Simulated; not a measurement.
# AgBr (Bromargyrite): a band-gap study from PBE to G0W0 at the band limit, part 2 of 3

Aim: a best estimate of the quasiparticle gap of AgBr (Bromargyrite), with each correction and its cost laid out.

Density functionals, hybrids, G0W0, plane waves, PAW. Known limits of the many-body steps: not at the basis limit; d shell near the gap, gap tends to lie low; no spin-orbit coupling; coarse k mesh.

So far. Step 5 (HSE06): The gap stands +1.35 eV against PBE. Step 6 (PBE0): The gap stands +2.04 eV against PBE.

In doubt: one-shot GW on d or f shells is unsure (steps 9, 10, 11, 12), so the values of those runs are not to be relied on; masses and optical values from hybrid runs of this build are listed as unsure (step 12), which bears on the screening that GW takes from such a start.

### 7. DDH-PBE0

Here the share of exact exchange is set once to one over ε∞ of the semilocal ground state, the screening that GW applies at long range.

This step: DFT, dielectric-dependent PBE0 (fraction 1/eps_inf of PBE), plane waves, PAW; PAW set soft_1.

Input file input.yaml:

```yaml
crystal:
  lattice:
    - [0.0, 2.88725, 2.88725]
    - [2.88725, 0.0, 2.88725]
    - [2.88725, 2.88725, 0.0]
  atoms:
    - { symbol: Ag, position: [0.0, 0.0, 0.0] }
    - { symbol: Br, position: [0.5, 0.5, 0.5] }
  host: atoms
kpoints:
  mp_grid: { grid: [4, 4, 4] }
  band_path:
    path:
      - [0.0, 0.0, 0.0]
      - [0.5, 0.0, 0.5]
      - [0.625, 0.25, 0.625]
      - [0.375, 0.375, 0.75]
      - [0.5, 0.5, 0.5]
      - [0.5, 0.25, 0.75]
    npoints: 1
hamiltonian:
  xc:
    exchange: pbe
    correlation: pbe
    exx: { coeff: inverse_dielectric }
  pseudopotentials: { kind: paw, paw: { folder: soft_1 } }
scf:
  occupations: { method: fixed }
  n_extra_bands: 4
output:
  eigenvalues: true
```

On the command line:

```bash
dft run input.yaml --threads 3 --pin off --max-ram 92160MiB --backend cuda --events-out ev --progress --plain --runs-dir out --devices 1 --max-vram 13GiB
```

Numbers of over 12 decimals in the logs are rounded to 6 here.

The log of the run:

```text
[...]
the fraction of exact exchange is that of a crystal of Ag1Br1
GPUs: using 1 of 1 available (devices: 1).
[...]
a weight of exact exchange comes from the crystal, and the text's number only plans the run
Solving k-mesh 4×4×4 for the fraction of exact exchange
[...]
Internal energy: -10377.486462 eV  (E = F + TS)
E sigma→0 (E₀):  -10377.486462 eV
Fermi energy:    7.050080 eV
[...]
--- Band table (eV; the first three rows and the last of 8) ---
  k-point 0: bands = [... 9 lower, 3.9337, 5.2496, 5.2496, 5.2496, 9.0504, 18.3850, 18.3850, 18.3850]
  k-point 1: bands = [... 9 lower, 4.0757, 4.5668, 6.2999, 6.2999, 11.2562, 15.6464, 16.7472, 16.7472]
  k-point 2: bands = [... 9 lower, 4.2264, 4.6615, 7.0501, 7.0501, 12.0978, 15.2313, 15.2620, 15.2620]
  k-point 7: bands = [... 9 lower, 4.3269, 4.5520, 4.5520, 5.4873, 12.2511, 15.6616, 16.1011, 16.1011]
[key lines of the parts left out:]
Free energy (F): -10377.486462 eV
```

Run time: 16 s. Hardware: 1 × NVIDIA H100 80GB HBM3 (shared by 6 runs) with 3 threads of AMD EPYC 7R13 (Zen 3), shared host; peak memory 1.1 GiB; 23 s of CPU time.

This step gave:

| Quantity | Value |
| --- | --- |
| gap | 2.000 eV |
| valence top at | L |
| conduction bottom at | Γ |
| least direct gap | 3.801 eV |
| exact-exchange fraction | 0.1650 |

The gap stands +1.32 eV against PBE; the share of exchange is 0.165, one over an ε∞ of 6.1.

### 8. Dielectric tensor

The response to a uniform field gives ε∞, a yardstick for the screening that GW builds on its mesh.

This step: dielectric response by perturbation theory, PBE, plane waves, PAW; PAW set soft_1.

Input file input.yaml:

```yaml
crystal:
  lattice:
    - [0.0, 2.88725, 2.88725]
    - [2.88725, 0.0, 2.88725]
    - [2.88725, 2.88725, 0.0]
  atoms:
    - { symbol: Ag, position: [0.0, 0.0, 0.0] }
    - { symbol: Br, position: [0.5, 0.5, 0.5] }
kpoints:
  mp_grid: { grid: [6, 6, 6] }
hamiltonian:
  xc: pbe
  pseudopotentials: { kind: paw, paw: { folder: soft_1 } }
scf:
  occupations: { method: fixed }
dielectric: {}
```

The log of the run:

```text
GPUs: using 1 of 1 available (devices: 1).
[...]
GPU FFT provider: cuFFT
GPU libraries: cuBLAS 13.8.2, cuFFT 12.4.0, cuSOLVER 12.3.4
Crystal: 2 atoms, lattice volume = 48.137 Å³
Basis set: ecut = 420 eV, 941 PW (Γ), exchange–correlation on 60×60×60 points (8 copies of the dense FFT grid, shifted against one another)
Bands: 17, of which v1, the nominal top of the filled ones, is band 13 counted from 1 (12 counted from 0)
Symmetry: 48 space group operations
k-points: 30 of 216 (irreducible under 8 space group operations, time reversal used)
[...]
GPU buffer pool allocated for 27000 grid points (all kernels)
[...]
SCF iter   1: F=—  HF=-10374.811249 eV  |F-HF|=—  |Δ(HF+E_count)|=         —  Δρ=4.37e-2  dr2=1.18e0  ethr=3.10e-3  ⟨swp⟩=4.2  Hψ=2073  notcnv=0  defer=23
[...]
SCF iter   9: F=-10374.432070 eV  HF=-10374.432070 eV  |F-HF|=6.18e-11  |Δ(HF+E_count)|=   3.65e-9  Δρ=3.66e-7  dr2=6.66e-11  ethr=1.00e-12  ⟨swp⟩=3.2  Hψ=2456  notcnv=0
SCF 1 converged in 9 iterations: F = -10374.432070 eV  dr2 = 6.66e-11
[...]
the response reads at least the filled bands of the reference SCF and the lowest empty band at each k-point, and that SCF's band table does not vouch for those bands. The notice of the band table in this run's record says why
[...]
DFPT response loops at Γ: preconditioner auto → none (the input reference at scf.mixing.eps_inf says where Resta's filter doesn't serve); β = 0.50; Broyden in place of MSR1
── the response to a field inside a basis, on 6×6×6 k-points: an SCF that follows is theirs, and a resumed run solves both again ──
[...]
GPU FFT provider: cuFFT
GPU libraries: cuBLAS 13.8.2, cuFFT 12.4.0, cuSOLVER 12.3.4
Bands: 14, of which v1, the nominal top of the filled ones, is band 13 counted from 1 (12 counted from 0)
k-points: 28 of 216 (irreducible under 12 space group operations)
[...]
GPU buffer pool allocated for 27000 grid points (all kernels)
GPU transforms: band sums: pruned to the plane-wave sphere, on 27×27×27
Eigensolver: Dense (28 Hₖ)
[...]
SCF 1 converged in 5 iterations: F = -10374.430171 eV  dr2 = 2.02e-9
[...]
SCF converged after 9 iterations
Free energy (F): -10374.432070 eV
[...]
Internal energy: -10374.432070 eV  (E = F + TS)
E sigma→0 (E₀):  -10374.432070 eV
Fermi energy:    7.884823 eV
[...]
--- Band table (eV; the first three rows and the last of 30) ---
  k-point 0: bands = [... 9 lower, 5.1619, 6.0152, 6.0152, 6.0152, 8.5601, 17.8116, 17.8116, 17.8116]
  k-point 1: bands = [... 9 lower, 5.2324, 5.6179, 6.6948, 6.6948, 9.8527, 15.9440, 17.0264, 17.0264]
  k-point 2: bands = [... 9 lower, 5.3789, 5.6985, 7.5255, 7.5255, 11.3829, 14.5025, 15.3643, 15.3643]
  k-point 29: bands = [... 9 lower, 5.5576, 5.5708, 5.6363, 6.3009, 10.9010, 15.1676, 16.0535, 16.1232]
--- Dielectric response (ions clamped): 3 representative field directions + reference, inside a basis on a mesh of 216 k-points (Σ response iterations 15) ---
  ε∞ (high-frequency dielectric tensor):
        6.057416     0.000000     0.000000
        0.000000     6.057416     0.000000
        0.000000     0.000000     6.057416
  Born effective charges Z* (e; rows j = field, columns β = displacement):
    site 0:
         1.52843   -0.00000   -0.00000
         0.00000    1.52843   -0.00000
         0.00000    0.00000    1.52843
    site 1:
        -1.52843    0.00000    0.00000
        -0.00000   -1.52843    0.00000
        -0.00000   -0.00000   -1.52843
  Z* charge neutrality: 1.643e-4 e pre-enforcement
  solved inside a basis spanned on kpoints, on 6×6×6 k-points, its susceptibility summed on 10×10×10: ε∞ is read to err by 1.6e-2, Z* by 2.0e-2 e (field_mesh: kpoints solves on kpoints); Z* is corrected for what the basis lacks
```

Wall time 20 s (1 × NVIDIA H100 80GB HBM3 (shared by 6 runs) with 3 threads); peak memory 1.1 GiB; 23 s of CPU time.

Numbers from this step:

```yaml
stated_error_of_eps_infinity: 0.016
```

One over ε∞ averages 0.17, under the quarter of exact exchange in PBE0, which by this rule of thumb may open the gap too far, though a start with so narrow a gap overstates ε∞.

High-frequency dielectric tensor:

```
6.06 0.00 0.00
0.00 6.06 0.00
0.00 0.00 6.06
```

### 9. G0W0, 4×4×4 mesh, 50 empty bands, screening to 60 eV, PAW set soft_1 files

G0W0 replaces the xc potential by the self-energy, built once from these orbitals. Only a window of levels is corrected, while the sums run over the empty bands that the input names. This step takes PAW set soft_1 files.

This step: G0W0 on PBE, plane waves, PAW; PAW set soft_1.

input.yaml, the sections that differ from step 8:

```yaml
kpoints:
  mp_grid: { grid: [4, 4, 4] }
gw:
  n_empty_bands: 50
  ecut_chi: 60
  qp_bands: [v2, c2]
  qp_kpoints: band_edges
  screening: { model: contour_deformation }
# crystal, hamiltonian, scf: as in step 8
# dielectric: removed
```

The log of the run:

```text
GPUs: using 1 of 1 available (devices: 1).
[...]
GPU FFT provider: cuFFT
GPU libraries: cuBLAS 13.8.2, cuFFT 12.4.0, cuSOLVER 12.3.4
Crystal: 2 atoms, lattice volume = 48.137 Å³
Basis set: ecut = 420 eV, 941 PW (Γ)
Bands: 17, of which v1, the nominal top of the filled ones, is band 13 counted from 1 (12 counted from 0)
Symmetry: 48 space group operations
[...]
k-points: 8 of 64
[...]
1    15     15.0484    -6.9107    -4.4878   -11.9056  0.7804    15.5632    15.5555  root
[...]
6    12      5.5549   -35.3165     5.9732   -28.5441  0.7251     4.7374     4.7558  root
     6    13      5.6457   -35.4782     6.0286   -28.7043  0.7171     4.8828     4.9004  root
     6    14      9.5228    -7.7801    -3.9585   -12.2809  0.8005    10.0687    10.0651  root
     6    15     14.9788    -8.6624    -3.6944   -12.7398  0.7958    15.3644    15.3618  root
[key lines of the parts left out:]
SCF converged after 8 iterations
Free energy (F): -10374.410102 eV
Fermi energy:    7.895365 eV
```

Wall time 5.8 s (1 × NVIDIA H100 80GB HBM3 (shared by 6 runs) with 3 threads); peak memory 0.98 GiB; 5.4 s of CPU time.

This step gave:

```yaml
bands_summed: 63
rpa_eps_infinity_on_this_mesh_eigenvalues: 6.711, 6.711, 6.711
plane_waves_in_the_screening_matrix: 59
g0w0_gap_on_the_mesh: 1.544 eV
k_of_the_valence_top: 0, 0, -0.5
k_of_the_conduction_bottom: 0, 0, 0
starting_gap_on_the_mesh: 0.6701 eV
least_direct_g0w0_gap_on_the_computed_points: 3.472 eV
```

The gap on the mesh goes from 0.67 eV to 1.54 eV, a correction of +0.87 eV. Between the two edge states, bare exchange in place of the xc potential would open the gap by 8.42 eV, and correlation takes back 7.55 eV.

### 10. G0W0, 4×4×4 mesh, 143 empty bands, screening to 120 eV, PAW set soft_1 files

Bands and screening cutoff are moved together, since each hides the error of the other.

Edit input.yaml of step 9 so:

```diff
@@ -16,4 +16,4 @@
 gw:
-  n_empty_bands: 50
-  ecut_chi: 60
+  n_empty_bands: 143
+  ecut_chi: 120
   qp_bands: [v2, c2]
```

The log of the run:

```text
GPUs: using 1 of 1 available (devices: 1).
[...]
GPU FFT provider: cuFFT
GPU libraries: cuBLAS 13.8.2, cuFFT 12.4.0, cuSOLVER 12.3.4
Crystal: 2 atoms, lattice volume = 48.137 Å³
Basis set: ecut = 420 eV, 941 PW (Γ)
Bands: 17, of which v1, the nominal top of the filled ones, is band 13 counted from 1 (12 counted from 0)
Symmetry: 48 space group operations
[...]
k-points: 8 of 64
[...]
1    15     15.0484    -6.9107    -4.7378   -11.9056  0.7753    15.3067    15.3055  root
[...]
6    12      5.5549   -35.3165     5.7646   -28.5441  0.7200     4.5174     4.5472  root
     6    13      5.6457   -35.4782     5.8236   -28.7043  0.7126     4.6661     4.6954  root
     6    14      9.5228    -7.7801    -4.2061   -12.2809  0.7989     9.8185     9.8175  root
     6    15     14.9788    -8.6624    -3.8905   -12.7398  0.7938    15.1663    15.1658  root
[key lines of the parts left out:]
SCF converged after 8 iterations
Free energy (F): -10374.410102 eV
Fermi energy:    7.895365 eV
```

It took 6.7 s on 1 × NVIDIA H100 80GB HBM3 (shared by 6 runs) with 3 threads; peak memory 1.1 GiB; 8.7 s of CPU time.

Numbers from this step:

```
bands summed                                 : 156
RPA ε∞ on this mesh (eigenvalues)            : 6.673, 6.673, 6.673
plane waves in the screening matrix          : 137
G0W0 gap on the mesh                         : 1.661 eV
k of the valence top                         : 0, 0, -0.5
k of the conduction bottom                   : 0, 0, 0
starting gap on the mesh                     : 0.6701 eV
least direct G0W0 gap on the computed points : 3.590 eV
```

Against the run with 4×4×4 mesh, 50 empty bands, screening to 60 eV, PAW set soft_1 files, the gap moves by +0.12 eV.

### 11. G0W0, 4×4×4 mesh, 309 empty bands, screening to 200 eV, PAW set soft_1 files

Edit input.yaml of step 10 so:

```diff
@@ -16,4 +16,4 @@
 gw:
-  n_empty_bands: 143
-  ecut_chi: 120
+  n_empty_bands: 309
+  ecut_chi: 200.0
   qp_bands: [v2, c2]
```

The log of the run:

```text
GPUs: using 1 of 1 available (devices: 1).
[...]
GPU FFT provider: cuFFT
GPU libraries: cuBLAS 13.8.2, cuFFT 12.4.0, cuSOLVER 12.3.4
Crystal: 2 atoms, lattice volume = 48.137 Å³
Basis set: ecut = 420 eV, 941 PW (Γ)
Bands: 17, of which v1, the nominal top of the filled ones, is band 13 counted from 1 (12 counted from 0)
Symmetry: 48 space group operations
[...]
k-points: 8 of 64
[...]
GPU buffer pool allocated for 27000 grid points (all kernels)
[...]
SCF iter   1: F=—  HF=-10374.782537 eV  |F-HF|=—  |Δ(HF+E_count)|=         —  Δρ=4.36e-2  dr2=1.15e0  ethr=3.10e-3  ⟨swp⟩=4.1  Hψ=524  notcnv=0  defer=3
[...]
SCF iter   8: F=-10374.410102 eV  HF=-10374.410102 eV  |F-HF|=1.83e-8  |Δ(HF+E_count)|=   2.72e-7  Δρ=6.06e-6  dr2=1.96e-8  ethr=3.85e-10  ⟨swp⟩=5.1  Hψ=523  notcnv=0
SCF 1 converged in 8 iterations: F = -10374.410102 eV  dr2 = 1.96e-8
[...]
G₀W₀ screening: q 1/8
[... further progress lines ...]
[...]
SCF converged after 8 iterations
Free energy (F): -10374.410102 eV
[...]
Internal energy: -10374.410102 eV  (E = F + TS)
E sigma→0 (E₀):  -10374.410102 eV
Fermi energy:    7.895365 eV
[...]
--- Band table (eV; the first three rows and the last of 8) ---
  k-point 0: bands = [... 9 lower, 5.1626, 6.0310, 6.0310, 6.0310, 8.5655, 17.8173, 17.8173, 17.8173]
  k-point 1: bands = [... 9 lower, 5.3050, 5.6349, 7.1528, 7.1528, 10.7507, 15.0484, 16.1293, 16.1293]
  k-point 2: bands = [... 9 lower, 5.4551, 5.7901, 7.8954, 7.8954, 11.6754, 14.3813, 14.6883, 14.6883]
  k-point 7: bands = [... 9 lower, 5.5624, 5.6582, 5.6582, 6.4076, 11.6511, 15.0285, 15.5660, 15.5660]
[...]
0    12      6.0310   -19.7639     2.5660   -16.1937  0.7465     5.0007     5.0268  root
     0    13      6.0310   -19.7639     2.5660   -16.1937  0.7465     5.0007     5.0268  root
     0    14      8.5655    -8.4430    -4.0068   -12.5826  0.8021     8.6984     8.6982  root
     0    15     17.8173    -7.9087    -4.6447   -12.8013  0.7714    18.0668    18.0652  root
     1    12      7.1528   -26.3731     3.3260   -22.0823  0.7527     6.1681     6.1880  root
     1    13      7.1528   -26.3731     3.3260   -22.0823  0.7527     6.1681     6.1880  root
     1    14     10.7507    -9.4356    -4.1032   -13.6949  0.7910    10.9071    10.9068  root
     1    15     15.0484    -6.9107    -4.8249   -11.9056  0.7745    15.2191    15.2185  root
     2    12      7.8954   -28.2990     3.3623   -24.0137  0.7593     6.9564     6.9725  root
     2    13      7.8954   -28.2990     3.3623   -24.0137  0.7593     6.9564     6.9725  root
     2    14     11.6754    -5.8272    -4.0271    -9.8948  0.8062    11.7159    11.7159  root
     2    15     14.3813   -10.1348    -5.7635   -16.2318  0.7129    14.7164    14.7147  root
     4    12      6.6473   -29.2354     4.0771   -24.1738  0.7424     5.6385     5.6627  root
     4    13      6.8385   -27.4989     3.6964   -22.8194  0.7471     5.8326     5.8554  root
     4    14     11.2995    -8.4934    -4.4861   -13.2238  0.7867    11.5447    11.5438  root
     4    15     14.1377    -7.5188    -4.4129   -12.0646  0.7830    14.2708    14.2705  root
     5    12      6.0570   -29.4780     4.3333   -24.1091  0.7353     4.9925     5.0214  root
     5    13      7.7997   -28.2157     3.3907   -23.8964  0.7585     6.8546     6.8712  root
     5    14     12.8212   -10.2543    -4.6854   -15.2035  0.7660    13.0863    13.0850  root
     5    15     13.0997    -6.5200    -4.5347   -11.2208  0.7840    13.2663    13.2658  root
     6    12      5.5549   -35.3165     5.6838   -28.5441  0.7196     4.4307     4.4664  root
     6    13      5.6457   -35.4782     5.7399   -28.7043  0.7116     4.5765     4.6117  root
     6    14      9.5228    -7.7801    -4.2904   -12.2809  0.7984     9.7337     9.7332  root
     6    15     14.9788    -8.6624    -3.9433   -12.7398  0.7936    15.1132    15.1129  root
```

The job ended after 9.2 s (1 × NVIDIA H100 80GB HBM3 (shared by 6 runs) with 3 threads; peak memory 1.2 GiB; 13 s of CPU time).

Numbers from this step:

```
bands summed                                 : 322
RPA ε∞ on this mesh (eigenvalues)            : 6.659, 6.659, 6.659
plane waves in the screening matrix          : 331
q-points in the mesh                         : 64
G0W0 gap on the mesh                         : 1.726 eV
k of the valence top                         : 0, 0, -0.5
k of the conduction bottom                   : 0, 0, 0
starting gap on the mesh                     : 0.6701 eV
Z at the valence top                         : 0.7593
Z at the conduction bottom                   : 0.8021
least direct G0W0 gap on the computed points : 3.671 eV
```

Against the run with 4×4×4 mesh, 143 empty bands, screening to 120 eV, PAW set soft_1 files, the gap moves by +0.06 eV.

Limits: finite bands, cutoff and mesh; d shell near the gap, gap tends to lie low; no spin-orbit coupling; coarse k mesh. v1 is the top filled band, c1 the lowest empty one. Levels before and after the correction, in eV, zero at the valence-band top of each column:

|  | conduction bottom | valence top |
| --- | --- | --- |
| Kohn-Sham | 0.67 | 0.00 |
| G0W0 | 1.73 | 0.00 |

```csv
,level,occupation,energy (eV)
Kohn-Sham,Γ v2-v1,2,-1.864
Kohn-Sham,Γ c1,0,0.670
Kohn-Sham,Γ c2,0,9.922
Kohn-Sham,(0 0 -0.5) v2-v1,2,0.000
Kohn-Sham,(0 0 -0.5) c1,0,3.780
Kohn-Sham,(0 0 -0.5) c2,0,6.486
G0W0,Γ v2-v1,2,-1.946
G0W0,Γ c1,0,1.726
G0W0,Γ c2,0,11.093
G0W0,(0 0 -0.5) v2-v1,2,0.000
G0W0,(0 0 -0.5) c1,0,4.743
G0W0,(0 0 -0.5) c2,0,7.742
```

The parts of the quasiparticle energy at the two band edges (eV; QP = start + Σx + Σc − Vxc):

| run | edge | start | Σx | Σc | Vxc | Z | QP |
| --- | --- | --- | --- | --- | --- | --- | --- |
| 63 bands | valence top | 7.90 | -28.30 | 3.85 | -24.01 | 0.77 | 7.47 |
| 63 bands | conduction bottom | 8.57 | -8.44 | -3.70 | -12.58 | 0.80 | 9.01 |
| 156 bands | valence top | 7.90 | -28.30 | 3.52 | -24.01 | 0.76 | 7.13 |
| 156 bands | conduction bottom | 8.57 | -8.44 | -3.91 | -12.58 | 0.80 | 8.79 |
| 322 bands | valence top | 7.90 | -28.30 | 3.36 | -24.01 | 0.76 | 6.97 |
| 322 bands | conduction bottom | 8.57 | -8.44 | -4.01 | -12.58 | 0.80 | 8.70 |

### 12. G0W0@HSE06, 4×4×4 mesh, 143 empty bands, screening to 120 eV, PAW set soft_1 files

One-shot GW remembers its start. Another functional's orbitals and levels show by how much. Bands and cutoff differ from the step before, so it is read against an earlier run that matches them.

This step: G0W0 on HSE06, plane waves, PAW; PAW set soft_1.

Edit input.yaml of step 11 so:

```diff
@@ -11,3 +11,3 @@
 hamiltonian:
-  xc: pbe
+  xc: hse06
   pseudopotentials: { kind: paw, paw: { folder: soft_1 } }
@@ -16,4 +16,4 @@
 gw:
-  n_empty_bands: 309
-  ecut_chi: 200.0
+  n_empty_bands: 143
+  ecut_chi: 120
   qp_bands: [v2, c2]
```

The log of the run:

```text
GPUs: using 1 of 1 available (devices: 1).
[...]
GPU FFT provider: cuFFT
GPU libraries: cuBLAS 13.8.2, cuFFT 12.4.0, cuSOLVER 12.3.4
Crystal: 2 atoms, lattice volume = 48.137 Å³
Basis set: ecut = 420 eV, 941 PW (Γ)
Bands: 17, of which v1, the nominal top of the filled ones, is band 13 counted from 1 (12 counted from 0)
Symmetry: 48 space group operations
[...]
k-points: 8 of 64
[...]
1    14     11.1927    -8.7153    -3.8786   -12.7667  0.8253    11.3657    11.3654  root
     1    15     15.5908    -6.6585    -4.3819   -11.1390  0.8043    15.6896    15.6894  root
[...]
6    12      4.2708   -19.0388     2.5637   -16.0406  0.7781     3.8332     3.8363  root
     6    13      4.2708   -19.0388     2.5637   -16.0406  0.7781     3.8332     3.8363  root
     6    14     10.0486    -7.4270    -4.0526   -11.6385  0.8303    10.2077    10.2075  root
     6    15     15.2611    -8.0507    -3.6784   -11.8967  0.8267    15.4291    15.4287  root
[key lines of the parts left out:]
Free energy (F): -10379.798099 eV
Fermi energy:    6.982273 eV
```

The job ended after 20 s (1 × NVIDIA H100 80GB HBM3 (shared by 6 runs) with 3 threads; peak memory 1.2 GiB).

Numbers from this step:

- bands summed: 156
- RPA ε∞ on this mesh (eigenvalues): 4.637, 4.637, 4.637
- plane waves in the screening matrix: 137
- G0W0 gap on the mesh: 2.370 eV
- k of the valence top: 0, 0, -0.5
- k of the conduction bottom: 0, 0, 0
- starting gap on the mesh: 2.030 eV
- least direct G0W0 gap on the computed points: 4.333 eV

Against the run with 4×4×4 mesh, 143 empty bands, screening to 120 eV, PAW set soft_1 files on PBE, the gap moves by +0.71 eV, while the start moved by +1.36 eV.

[end of part 2 of 3]

[Paths, hosts, dates, memory and timing lines, banners, echoed tables and standing remarks are left out of the program output.]

[Logs are printed without paths, hosts, clocks, repeated set-up lines and the standing remarks that a program may print on its own settings, such as how far it seeks lower states.]

[Runs of the session that timed out or met a known fault of the program may be left out.]

[Cells called generated may have been cut or substituted from an entry of the Crystallography Open Database or the Materials Project.]

[Hosts, paths, dates, database ids (printed as entryN), source tags and the programs' standing remarks are cut or masked in the printed files.]
